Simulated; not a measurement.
# Bands by layer and vacuum level of monolayer Tl4O3, part 4 of 4

Wanted: the bands by layer, the work function or ionisation potential, and valence spectra of monolayer Tl4O3. Spin–orbit coupling is left out of the bands unless a step names it.

DFT, PBEsol, plane-wave PAW, default files, scalar-relativistic.

So far, gap on the k-mesh (eV): step 3 (relaxing the atoms) 1.05; step 4 (bands by layer) 1.05; step 5 (before relaxation) 1.12.

### Step 6. Maps in the surface zone

Analysers record intensity over the zone at fixed energy, so the same weights are taken on a square grid of wave vectors.

Contents of input.yaml:

```yaml
crystal:
  lattice:
    - [7.746714752, 0.0, 0.0]
    - [0.0, 3.5029154, 0.0]
    - [0.0, 0.0, 22.6284215251]
  atoms:
    - { symbol: Tl, position: [0.3574576673, 0.25, 0.6631053298] }
    - { symbol: Tl, position: [0.9007760429, 0.25, 0.655486658] }
    - { symbol: O, position: [0.1342660801, 0.75, 0.6452195082] }
    - { symbol: Tl, position: [0.6292053996, 0.75, 0.5595585967] }
    - { symbol: O, position: [0.3489134024, 0.25, 0.549949553] }
    - { symbol: Tl, position: [0.138341892, 0.75, 0.5480442749] }
    - { symbol: O, position: [0.9446362868, 0.25, 0.544313257] }
    - { symbol: O, position: [0.5844612199, 0.75, 0.455686743] }
    - { symbol: Tl, position: [0.3907556147, 0.25, 0.4519557251] }
    - { symbol: O, position: [0.1801841043, 0.75, 0.450050447] }
    - { symbol: Tl, position: [0.8998921071, 0.25, 0.4404414033] }
    - { symbol: O, position: [0.3948314267, 0.25, 0.3547804918] }
    - { symbol: Tl, position: [0.6283214638, 0.75, 0.344513342] }
    - { symbol: Tl, position: [0.1716398394, 0.75, 0.3368946702] }
kpoints:
  mp_grid: { grid: [4, 8, 1] }
scf:
  occupations: { method: fermi_dirac, width: 0.02 }
  n_extra_bands: 16
hamiltonian:
  xc: pbesol
  pseudopotentials: { kind: paw }
output:
  forces: true
  write_potential: true
  volumetric_format: []
  eigenstates:
    kpoints:
      - [-0.3710159, 0.380053, 0.0]
      - [-0.2567646, 0.380053, 0.0]
      - [-0.1425132, 0.380053, 0.0]
      - [-0.0282619, 0.380053, 0.0]
      - [0.0859894, 0.380053, 0.0]
      - [0.2002407, 0.380053, 0.0]
      # [... 161 more points ...]
      - [-0.1142513, 0.0, 0.0]
      - [0.0, 0.0, 0.0]
    e_range: [-3.0, 1.5]
    unfold:
      supercell_matrix: [[1, 0, 0], [0, 1, 0], [0, 0, 1]]
      layers:
        axis: 3
        edges: [0.160126, 0.442724, 0.442824, 0.557174, 0.557274, 0.839873]
```

The run is started by

```sh
> dft run input.yaml --threads 4 --pin off --max-ram 14336MiB --backend cpu --events-out ev --progress --plain --runs-dir out
```

Numbers of over 12 decimals in the logs are rounded to 6 here.

Log:

```text
[...]
Crystal: 14 atoms, lattice volume = 614.047 Å³
Basis set: ecut = 420 eV, 11989 PW (Γ), exchange–correlation on 108×48×320 points (8 copies of the dense FFT grid, shifted against one another)
Bands: 86, of which v1, the nominal top of the filled ones, is band 70 counted from 1 (69 counted from 0)
Symmetry: 4 space group operations
[...]
k-points: 15 of 32
[...]
SCF iter   1: F=—  HF=-93723.880678 eV  |F-HF|=—  |Δ(HF+E_count)|=         —  Δρ=1.01e-2  dr2=7.60e-1  ethr=1.77e-3  ⟨swp⟩=6.3  Hψ=5081  notcnv=0  defer=59
[...]
SCF iter  10: F=-93723.748499 eV  HF=-93723.748499 eV  |F-HF|=1.35e-8  |Δ(HF+E_count)|=   2.29e-7  Δρ=1.48e-6  dr2=1.31e-8  ethr=7.14e-11  ⟨swp⟩=19.6  Hψ=10601  notcnv=0
SCF 1 converged in 10 iterations: F = -93723.748499 eV  dr2 = 1.31e-8
[...]
SCF converged after 10 iterations
Free energy (F): -93723.748499 eV
[...]
Internal energy: -93723.748499 eV  (E = F + TS)
E sigma→0 (E₀):  -93723.748499 eV
Fermi energy:    1.639455 eV
[...]
--- Forces (eV/Å), atoms counted from 1 ---
  atom   1  Tl    -0.00366678    -0.00000000     0.07769793
  atom   2  Tl     0.02701447     0.00000000     0.09167491
  atom   3  O     -0.01459673     0.00000000     0.02789776
  atom   4  Tl     0.01039827    -0.00000000     0.04003827
  atom   5  O      0.01011088    -0.00000000     0.00762317
  atom   6  Tl     0.00716363    -0.00000000     0.02509234
  atom   7  O     -0.03089306     0.00000000     0.02027198
  atom   8  O      0.03089306    -0.00000000    -0.02027198
  atom   9  Tl    -0.00716363     0.00000000    -0.02509234
  atom  10  O     -0.01011088     0.00000000    -0.00762317
  atom  11  Tl    -0.01039827     0.00000000    -0.04003827
  atom  12  O      0.01459673    -0.00000000    -0.02789776
  atom  13  Tl    -0.02701447    -0.00000000    -0.09167491
  atom  14  Tl     0.00366678     0.00000000    -0.07769793
  max |Σ_I F_I| component: 1.39e-17 eV/Å
--- Band table (eV; the first three rows and the last of 15) ---
  k-point 0: bands = [... 66 lower, 0.2547, 0.6640, 0.6995, 0.9294, 2.1573, 3.1315, 3.5122, 3.5505, ... 12 higher]
  k-point 1: bands = [... 66 lower, 0.2886, 0.6844, 0.7336, 0.8534, 2.5990, 3.4368, 3.7118, 3.8222, ... 12 higher]
  k-point 2: bands = [... 66 lower, 0.2764, 0.5707, 0.6082, 0.7620, 3.3039, 3.9379, 4.0571, 4.1595, ... 12 higher]
  k-point 14: bands = [... 66 lower, 0.2991, 0.2991, 1.1077, 1.1077, 3.1568, 3.1568, 3.5148, 3.5148, ... 12 higher]
```

The job ended after 2.9 min (4 threads of Arm Neoverse V2, shared host; peak memory 4.1 GiB; 11 min of CPU time).

Numbers from this step:

```
free energy                                                         : -93723.7485 eV
Fermi energy                                                        : 1.639 eV
gap on the k-mesh                                                   : 1.050 eV
ionisation potential, upper face                                    : 4.723 eV
upper vacuum level less the lowest empty level (Kohn–Sham affinity) : 3.673 eV
ionisation potential, lower face                                    : 4.723 eV
```

A(k, E = -0.30 eV), top over kx and ky. Zero: valence-band maximum; centre [0, 0, 0]; axes [1, 0, 0], [0, 1, 0].

Values in eV⁻¹, 12 rows by 16 columns, each cell a mean:
```
2.05 1.89 1.54 2.01 2.07 1.97 2.15 1.65 1.65 2.15 1.97 2.07 2.01 1.54 1.89 2.05
1.44 2.16 1.55 2.27 0.95 0.66 2.07 1.74 1.74 2.07 0.66 0.95 2.27 1.55 2.16 1.44
2.12 1.68 1.34 1.78 2.05 2.03 2.00 1.44 1.44 2.00 2.03 2.05 1.78 1.34 1.68 2.12
1.36 1.56 1.50 1.58 1.27 1.23 1.53 1.51 1.51 1.53 1.23 1.27 1.58 1.50 1.56 1.36
1.40 1.94 2.48 1.82 1.36 1.39 1.50 2.31 2.31 1.50 1.39 1.36 1.82 2.48 1.94 1.40
1.33 1.43 1.68 1.41 1.26 1.12 1.39 1.56 1.56 1.39 1.12 1.26 1.41 1.68 1.43 1.33
1.33 1.43 1.68 1.41 1.26 1.12 1.39 1.56 1.56 1.39 1.12 1.26 1.41 1.68 1.43 1.33
1.40 1.94 2.48 1.82 1.36 1.39 1.50 2.31 2.31 1.50 1.39 1.36 1.82 2.48 1.94 1.40
1.36 1.56 1.50 1.58 1.27 1.23 1.53 1.51 1.51 1.53 1.23 1.27 1.58 1.50 1.56 1.36
2.12 1.68 1.34 1.78 2.05 2.03 2.00 1.44 1.44 2.00 2.03 2.05 1.78 1.34 1.68 2.12
1.44 2.16 1.55 2.27 0.95 0.66 2.07 1.74 1.74 2.07 0.66 0.95 2.27 1.55 2.16 1.44
2.05 1.89 1.54 2.01 2.07 1.97 2.15 1.65 1.65 2.15 1.97 2.07 2.01 1.54 1.89 2.05
```
Columns: kx (Å⁻¹) from -1.11 to 1.11; rows upwards: ky (Å⁻¹) from -1.11 to 1.11.

A(k, E = -0.80 eV), top over kx and ky. Zero: valence-band maximum; centre [0, 0, 0]; axes [1, 0, 0], [0, 1, 0].

Ten even steps from '0' (0.67 eV⁻¹) to '9' (2.89 eV⁻¹):
```
3000001212000002121000003
4420044444410144444400244
3004201782014102871024003
4136612673156513762166314
4200013323200023233100024
4111111322111112231111114
8864579888764678889754688
9544446758454548576444459
9333327439233329347233339
5532337446332336447332355
4632345325532355235432364
2532235003432343005322352
1623334002423242004333261
2532235003432343005322352
4632345325532355235432364
5532337446332336447332355
9333327439233329347233339
9544446758454548576444459
8864579888764678889754688
4111111322111112231111114
4200013323200023233100024
4136612673156513762166314
3004201782014102871024003
4420044444410144444400244
3000001212000002121000003
```
Columns: kx (Å⁻¹) from -1.11 to 1.11; rows upwards: ky (Å⁻¹) from -1.11 to 1.11.

Levels are drawn here with a half width of 0.08 eV, so heights of A(k,E) don't compare between steps with other widths.

In the map at -0.30 eV the intensity peaks 0.95 Å⁻¹ from the map's centre (the map runs past the first zone), and 95 % of the points pass 30 % of that peak; the grid step of 0.09 Å⁻¹ is coarse against sharp contours.

### Step 7. What came out

```yaml
ionisation_potential: 4.72 eV
electron_affinity_kohn_sham: 3.67 eV
tl_5d_centre_of_the_filled_part_above_minus_10_ev_from_the_plotted_curve_layer_1: -9.67 eV
tl_5d_centre_of_the_filled_part_above_minus_10_ev_from_the_plotted_curve_layer_3: -9.32 eV
```

**Reading.** The valence top of monolayer Tl4O3 lies 4.72 eV below the vacuum and the lowest empty level 3.67 eV. At 1486.7 eV the valence spectrum has its highest listed peak within 13 eV at 10.0 eV (Tl 5d). The shell named is the one with most of the intensity, cross sections included, not always the one with most states there. With the starting positions, the ionisation potential moves from 4.72 to 4.64 eV. The structure comes from a computed Materials Project entry, not from a measurement. The in-plane lattice is the parent's, not this functional's own, and band edges are sensitive to such strain. Semilocal functionals put filled localised shells such as Tl 5d too near the top of the filled states. Spin–orbit coupling is left out, which matters for the heavy atoms here. The affinity uses the Kohn–Sham gap, which is too small, so the true affinity is lower and the true ionisation potential usually higher.

[Logs are printed without paths, hosts, clocks, repeated set-up lines and the standing remarks that a program may print on its own settings, such as how far it seeks lower states.]

[Hosts, paths, dates, database ids (printed as entryN), source tags and the programs' standing remarks are cut or masked in the printed files.]

[Maps of the electrostatic potential energy from the program leave out the sawtooth potential of an applied field or a dipole correction, so their vacuum need not be flat; work functions include it.]
